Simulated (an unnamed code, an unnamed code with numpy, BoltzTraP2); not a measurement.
**AgCl: gap and masses at several levels of theory**

Wanted: gap, extrema and masses of AgCl under several levels of theory at one cell.

Program: the unnamed code. Level of theory: DFT PBEsol, scalar-relativistic, plane waves, PAW, in the first sound run; inputs show where later runs differ. Results are calculated unless marked as measured.

The database entry behind the starting cell lists a pressure of 8.6 GPa, so it need not match the best structure at ambient conditions.

## Step 1: Starting point

It takes space group P2_1/m (No. 11, monoclinic). The conventional cell has a = 3.530 Å, b = 4.011 Å, c = 5.243 Å, α = 90.00°, β = 100.69°, γ = 90.00°. Nearest to Ag lie 6 Cl at 2.55 to 2.80 Å. Nearest to Cl lie 6 Ag at 2.55 to 2.80 Å. Farther neighbours and most contacts between anions are not listed.

Coordinates:

```cif
data_structure
_symmetry_space_group_name_H-M 'P 1'
_symmetry_Int_Tables_number 1
_cell_length_a 3.5300
_cell_length_b 4.0110
_cell_length_c 5.2430
_cell_angle_alpha 90.000
_cell_angle_beta 100.690
_cell_angle_gamma 90.000
_cell_volume 72.95
loop_
_atom_site_label
_atom_site_type_symbol
_atom_site_fract_x
_atom_site_fract_y
_atom_site_fract_z
_atom_site_occupancy
Ag1 Ag 0.15700 0.25000 0.21000 1
Ag2 Ag 0.84300 0.75000 0.79000 1
Cl3 Cl 0.30800 0.25000 0.70500 1
Cl4 Cl 0.69200 0.75000 0.29500 1
```

## Step 2: Run at the given cell

The cell keeps its given size, so that the results do not carry the functional's error in volume. The ions relax in it.

Contents of input.yaml:

```yaml
crystal:
  lattice:
    - [3.53, 0.0, 0.0]
    - [0.0, 4.011, 0.0]
    - [-0.972551, 0.0, 5.152009]
  atoms:
    - { symbol: Ag, position: [0.157, 0.25, 0.21] }
    - { symbol: Ag, position: [0.843, 0.75, 0.79] }
    - { symbol: Cl, position: [0.308, 0.25, 0.705] }
    - { symbol: Cl, position: [0.692, 0.75, 0.295] }
kpoints:
  mp_grid: { grid: [8, 8, 6] }
hamiltonian:
  xc: pbesol
scf:
  occupations: { method: gaussian, width: 0.02 }
output:
  forces: true
  stress: true
  eigenvalues: true
  populations: true
  write_density: true
  write_potential: true
  elf: true
  volumetric_format: npy
relax:
  adjacent_minimum: "off"
  f_tol: 0.001
  max_steps: 60
```

On the command line:

```sh
dft run input.yaml --threads 2 --pin off --max-ram 5120MiB --backend cpu --events-out ev --progress --plain --runs-dir out
```

Numbers of over 12 decimals in the logs are rounded to 6 here.

What it wrote:

```text
[...]
atoms:
    - { symbol: Ag, position: [0.139322, 0.250000, 0.200160] }
    - { symbol: Ag, position: [0.860678, 0.750000, 0.799840] }
    - { symbol: Cl, position: [0.326715, 0.250000, 0.726184] }
    - { symbol: Cl, position: [0.673285, 0.750000, 0.273816] }
--- Löwdin populations: 4 sites ---
  site symbol       q [e]
     0     Ag     18.4375
     1     Ag     18.4375
     2     Cl      7.4478
     3     Cl      7.4478
  spilling = 0.004412 (of n_electrons = 52.000000)
[key lines of the parts left out:]
SCF converged after 6 iterations
Free energy (F): -17167.509928 eV
Fermi energy:    10.848661 eV
P = ⅓ Tr σ = 4.2017 GPa (42.017 kbar)
```

Wall time 32 s (2 threads of Intel Xeon Platinum 8375C at 2.90GHz (Ice Lake), shared host); peak memory 0.56 GiB.

Relaxation path:

```tsv
step	energy less that of the first step (eV)	largest force component (eV/Å)
1	0.0000	0.8418
2	-0.1053	0.1348
3	-0.1106	0.0776
4	-0.1141	0.0034
5	-0.1141	0.0035
6	-0.1141	0.0009
```

The run keeps the 4 symmetry operations that it works with, so distortions that break them were not tested.

The atoms that moved most (Å):

```tsv
atom	dx	dy	dz	length
Cl4	-0.045	0.000	-0.109	0.118
Cl3	0.045	0.000	0.109	0.118
Ag2	0.053	0.000	0.051	0.073
Ag1	-0.053	0.000	-0.051	0.073
```

The relaxed structure:

```cif
data_structure
_symmetry_space_group_name_H-M 'P 1'
_symmetry_Int_Tables_number 1
_cell_length_a 3.5300
_cell_length_b 4.0110
_cell_length_c 5.2430
_cell_angle_alpha 90.000
_cell_angle_beta 100.690
_cell_angle_gamma 90.000
_cell_volume 72.95
loop_
_atom_site_label
_atom_site_type_symbol
_atom_site_fract_x
_atom_site_fract_y
_atom_site_fract_z
_atom_site_occupancy
Ag1 Ag 0.13932 0.25000 0.20016 1
Ag2 Ag 0.86068 0.75000 0.79984 1
Cl3 Cl 0.32671 0.25000 0.72618 1
Cl4 Cl 0.67329 0.75000 0.27382 1
```

This step gave:

```yaml
free_energy: -17167.5099 eV
pressure: 4.202 GPa
energy_per_atom: -4291.8775 eV
volume_per_atom: 18.24 Å³
vbm_k: -0.5, 0, -0.5
cbm_k: 0, 0, 0
gap_on_the_ground_state_mesh: 0.6241 eV
direct_gap_on_the_ground_state_mesh: 2.280 eV
```

The relaxation ends 29 meV an atom lower, with a largest force component of 9.4e-4 eV/Å.

## Step 3: Effective masses

The curvature is taken from levels at small steps around each extremum, in 13 directions and at two step lengths.

Contents of input.yaml:

```yaml
crystal:
  lattice:
    - [3.53, 0.0, 0.0]
    - [0.0, 4.011, 0.0]
    - [-0.972551, 0.0, 5.152009]
  atoms:
    - { symbol: Ag, position: [0.1393215049, 0.25, 0.200159531] }
    - { symbol: Ag, position: [0.8606784951, 0.75, 0.799840469] }
    - { symbol: Cl, position: [0.3267147774, 0.25, 0.7261836176] }
    - { symbol: Cl, position: [0.6732852226, 0.75, 0.2738163824] }
kpoints:
  mp_grid: { grid: [8, 8, 6] }
hamiltonian:
  xc: pbesol
scf:
  occupations: { method: gaussian, width: 0.01 }
  n_extra_bands: 10
output:
  eigenvalues: true
  eigenstates:
    kpoints:
      - [0.0, 0.0, 0.0]
      - [0.004494536, 0.0, -0.00123829]
      - [0.0, 0.005106964, 0.0]
      - [0.0, 0.0, 0.006559742]
      - [0.003178117, 0.003611169, -0.000875604]
      - [0.003178117, -0.003611169, -0.000875604]
      - [0.003178117, 0.0, 0.003762834]
      - [0.003178117, 0.0, -0.005514041]
      [... 151 more points cut here ...]
checkpoint:
  read: start.run
  write: ck
  compress: false
  write_wavefunctions: false
  write_every: 100000
```

What it wrote:

```text
Warning: checkpoint.read: basis.xc_grid differs: saved 2, current 1 (points along each axis for each point of the dense box; where the key is left out runs that use forces, runs that use the stress, dielectric runs by a finite field, finite-displacement phonons, runs of phonons.displacement_patterns under a GGA or a meta-GGA, phonons by method: dfpt, dielectric runs by the response, runs on support functions, runs on [...]
[...]
--- Band table (eV; the first three rows and the last of 130) ---
  k-point 0: bands = [... 22 lower, 8.5221, 8.7818, 8.8705, 8.8810, 11.1607, 13.2167, 18.3084, 19.3398, ... 6 higher]
  k-point 1: bands = [... 22 lower, 8.4949, 8.7805, 8.9484, 9.1079, 11.7000, 13.4685, 18.2982, 19.0162, ... 6 higher]
  k-point 2: bands = [... 22 lower, 8.4257, 8.6748, 9.0974, 9.1846, 12.8852, 14.1098, 17.7443, 18.5664, ... 6 higher]
  k-point 129: bands = [... 22 lower, 8.5759, 8.5759, 9.1830, 9.1830, 14.2617, 14.2617, 18.2129, 18.2129, ... 6 higher]
[key lines of the parts left out:]
SCF converged after 2 iterations
Free energy (F): -17167.509929 eV
Fermi energy:    10.848663 eV
```

Elapsed: 8.5 s, on 2 threads; peak memory 0.53 GiB; 17 s of CPU time.

Numbers from this step:

```
gap                             : 0.6241 eV
least direct gap at the extrema : 2.280 eV
```

Principal masses from central differences at 0.008 and 0.03 1/Å; none where several bands meet, where no mass tensor could be fitted or where the gap at the point is too small for a parabola. Band extrema:

```tsv
band	point	k1	k2	k3	valleys in the zone	degeneracy	E - E_VBM (eV)	direct gap there (eV)	m1 (m_e)	m2 (m_e)	m3 (m_e)	DOS mass of one valley (m_e)	conductivity mass (m_e)	non-parabolicity (1/eV)
conduction	Γ	0	0	0	1	1	0.6241	2.28	0.234	0.235	0.293	0.252	0.251	-
valence	A	-0.5	0	-0.5	1	1	0	2.86	0.363	0.482	11.2	1.25	0.61	-
valence	Y	-0.5	0	0	1	1	-0.0488	3.917	-	-	-	-	-	-
```

The refined gap is 0.624 eV, within a few meV of the value on the ground-state mesh.

## Step 4: Self-consistent run, BLYP

This step: DFT BLYP, scalar-relativistic, plane waves, PAW (unnamed code).

input.yaml, the sections that differ from step 3:

```yaml
hamiltonian:
  xc: blyp
scf:
  occupations: { method: gaussian, width: 0.01 }
output:
  forces: true
  stress: true
  eigenvalues: true
  populations: true
# crystal, kpoints: as in step 3
# checkpoint: removed
```

What it wrote:

```text
[...]
Crystal: 4 atoms, lattice volume = 72.946 Å³
Basis set: ecut = 420 eV, 1421 PW (Γ), exchange–correlation on 48×54×72 points (8 copies of the dense FFT grid, shifted against one another)
Bands: 32, of which v1, the nominal top of the filled ones, is band 26 counted from 1 (25 counted from 0)
Symmetry: 4 space group operations
[...]
k-points: 130 of 384
[...]
k-point 2: bands = [... 22 lower, 8.9019, 9.1502, 9.5563, 9.6816, 13.4751, 14.7246, 18.4971, 19.4248, ... 2 higher]
  k-point 129: bands = [... 22 lower, 9.0396, 9.0396, 9.6588, 9.6588, 14.8178, 14.8178, 18.9439, 18.9439, ... 2 higher]
--- Löwdin populations: 4 sites ---
  site symbol       q [e]
     0     Ag     18.4255
     1     Ag     18.4255
     2     Cl      7.4769
     3     Cl      7.4769
  spilling = 0.003755 (of n_electrons = 52.000000)
[key lines of the parts left out:]
SCF converged after 6 iterations
Free energy (F): -17381.775305 eV
Fermi energy:    11.410574 eV
P = ⅓ Tr σ = 15.4223 GPa (154.223 kbar)
```

Run time: 5.6 s. Hardware: 2 threads; peak memory 0.54 GiB.

This step gave:

```yaml
free_energy: -17381.7753 eV
pressure: 15.42 GPa
energy_per_atom: -4345.4438 eV
gap_on_the_ground_state_mesh: 0.8426 eV
direct_gap_on_the_ground_state_mesh: 2.481 eV
```

Between step 3 and this run (BLYP and other band count) the value for the gap on the ground-state mesh moves from 0.624 eV to 0.843 eV.

## Step 5: Effective masses, BLYP

The geometry of step 3 again, with the functional changed.

input.yaml, the sections that differ from step 4:

```yaml
scf:
  occupations: { method: gaussian, width: 0.01 }
  n_extra_bands: 10
output:
  eigenvalues: true
  eigenstates:
    kpoints:
      - [0.0, 0.0, 0.0]
      - [0.004494536, 0.0, -0.00123829]
      - [0.0, 0.005106964, 0.0]
      - [0.0, 0.0, 0.006559742]
      - [0.003178117, 0.003611169, -0.000875604]
      - [0.003178117, -0.003611169, -0.000875604]
      - [0.003178117, 0.0, 0.003762834]
      - [0.003178117, 0.0, -0.005514041]
      [... 151 more points cut here ...]
checkpoint:
  read: start.run
  write: ck
  compress: false
  write_wavefunctions: false
  write_every: 100000
# crystal, kpoints, hamiltonian: as in step 4
```

Total energies of two functionals don't compare.

What it wrote:

```text
[...]
Crystal: 4 atoms, lattice volume = 72.946 Å³
Basis set: ecut = 420 eV, 1421 PW (Γ), exchange–correlation on 48×54×72 points (8 copies of the dense FFT grid, shifted against one another)
Bands: 36, of which v1, the nominal top of the filled ones, is band 26 counted from 1 (25 counted from 0)
[... 1 set-up line as in the run before ...]
[...]
k-points: 130 of 384
[...]
--- Band table (eV; the first three rows and the last of 130) ---
  k-point 0: bands = [... 22 lower, 9.0119, 9.2577, 9.3324, 9.3510, 11.8319, 13.8323, 19.1943, 20.0857, ... 6 higher]
  k-point 1: bands = [... 22 lower, 8.9778, 9.2470, 9.4096, 9.5915, 12.3471, 14.0811, 19.1785, 19.7575, ... 6 higher]
  k-point 2: bands = [... 22 lower, 8.9020, 9.1502, 9.5564, 9.6816, 13.4751, 14.7246, 18.4971, 19.4249, ... 6 higher]
  k-point 129: bands = [... 22 lower, 9.0397, 9.0397, 9.6589, 9.6589, 14.8178, 14.8178, 18.9439, 18.9439, ... 6 higher]
[key lines of the parts left out:]
SCF converged after 2 iterations
Free energy (F): -17381.775305 eV
Fermi energy:    11.410607 eV
```

Run time: 8.7 s. Hardware: 2 threads; peak memory 0.53 GiB.

Numbers from this step:

```yaml
gap: 0.8425 eV
gap_on_the_ground_state_mesh: 0.8425 eV
least_direct_gap_at_the_extrema: 2.481 eV
```

Principal masses from central differences at 0.008 and 0.03 1/Å; none where several bands meet, where no mass tensor could be fitted or where the gap at the point is too small for a parabola. Band extrema:

```tsv
band	point	k1	k2	k3	valleys in the zone	degeneracy	E - E_VBM (eV)	direct gap there (eV)	m1 (m_e)	m2 (m_e)	m3 (m_e)	DOS mass of one valley (m_e)	conductivity mass (m_e)	non-parabolicity (1/eV)
conduction	Γ	0	0	0	1	1	0.8425	2.481	0.247	0.249	0.306	0.266	0.265	-
valence	A	-0.5	0	-0.5	1	1	0	3.125	0.387	0.499	11.4	1.3	0.642	-
valence	Y	-0.5	0	0	1	1	-0.0482	4.05	-	-	-	-	-	-
```

The gap goes from 0.62 eV at the first level to 0.84 eV.

## Step 6: The levels side by side

This step: a comparison of the levels above (unnamed code with numpy post-processing).

Conductivity masses. Electrons: from the curvature at the edge. Holes: thermal values at 300 K, over all valleys and branches. CPU times add up the ground-state, band and mass runs of each level on shared hosts; where the first level's ground state is a relaxation, they do not compare like with like.

```tsv
level	gap (eV)	VBM	CBM	electron conductivity mass (mₑ)	hole conductivity mass (mₑ)	CPU (s)
PBEsol, PAW	0.624	A	Γ	0.251	0.796	109
BLYP, PAW	0.843	A	Γ	0.265	0.812	58
```

## Step 7: What came out

```json
{
 "PBEsol, PAW": "gap 0.62 eV, A to Γ, electron conductivity mass 0.251 mₑ",
 "BLYP, PAW": "gap 0.84 eV, A to Γ, electron conductivity mass 0.265 mₑ"
}
```

In words: The electron mass moves less than the gap (0.25 to 0.27 mₑ), so the choice among these levels matters little for it. At the common cell the levels leave pressures from 4.2 to 15.4 GPa; each relaxed on its own would give another gap. Every level here is semilocal, and such functionals tend to give gaps that are too small, so their spread is no measure of the error. All levels share one cell, so the differences come from the level of theory, with the cutoffs and files that go with it.

[Launcher and loader lines and one remark on files are left out of these logs.]

[Logs are printed without paths, hosts, clocks, repeated set-up lines and the standing remarks that a program may print on its own settings, such as how far it seeks lower states.]

[Hosts, paths, dates, database ids (printed as entryN), source tags and the programs' standing remarks are cut or masked in the printed files.]
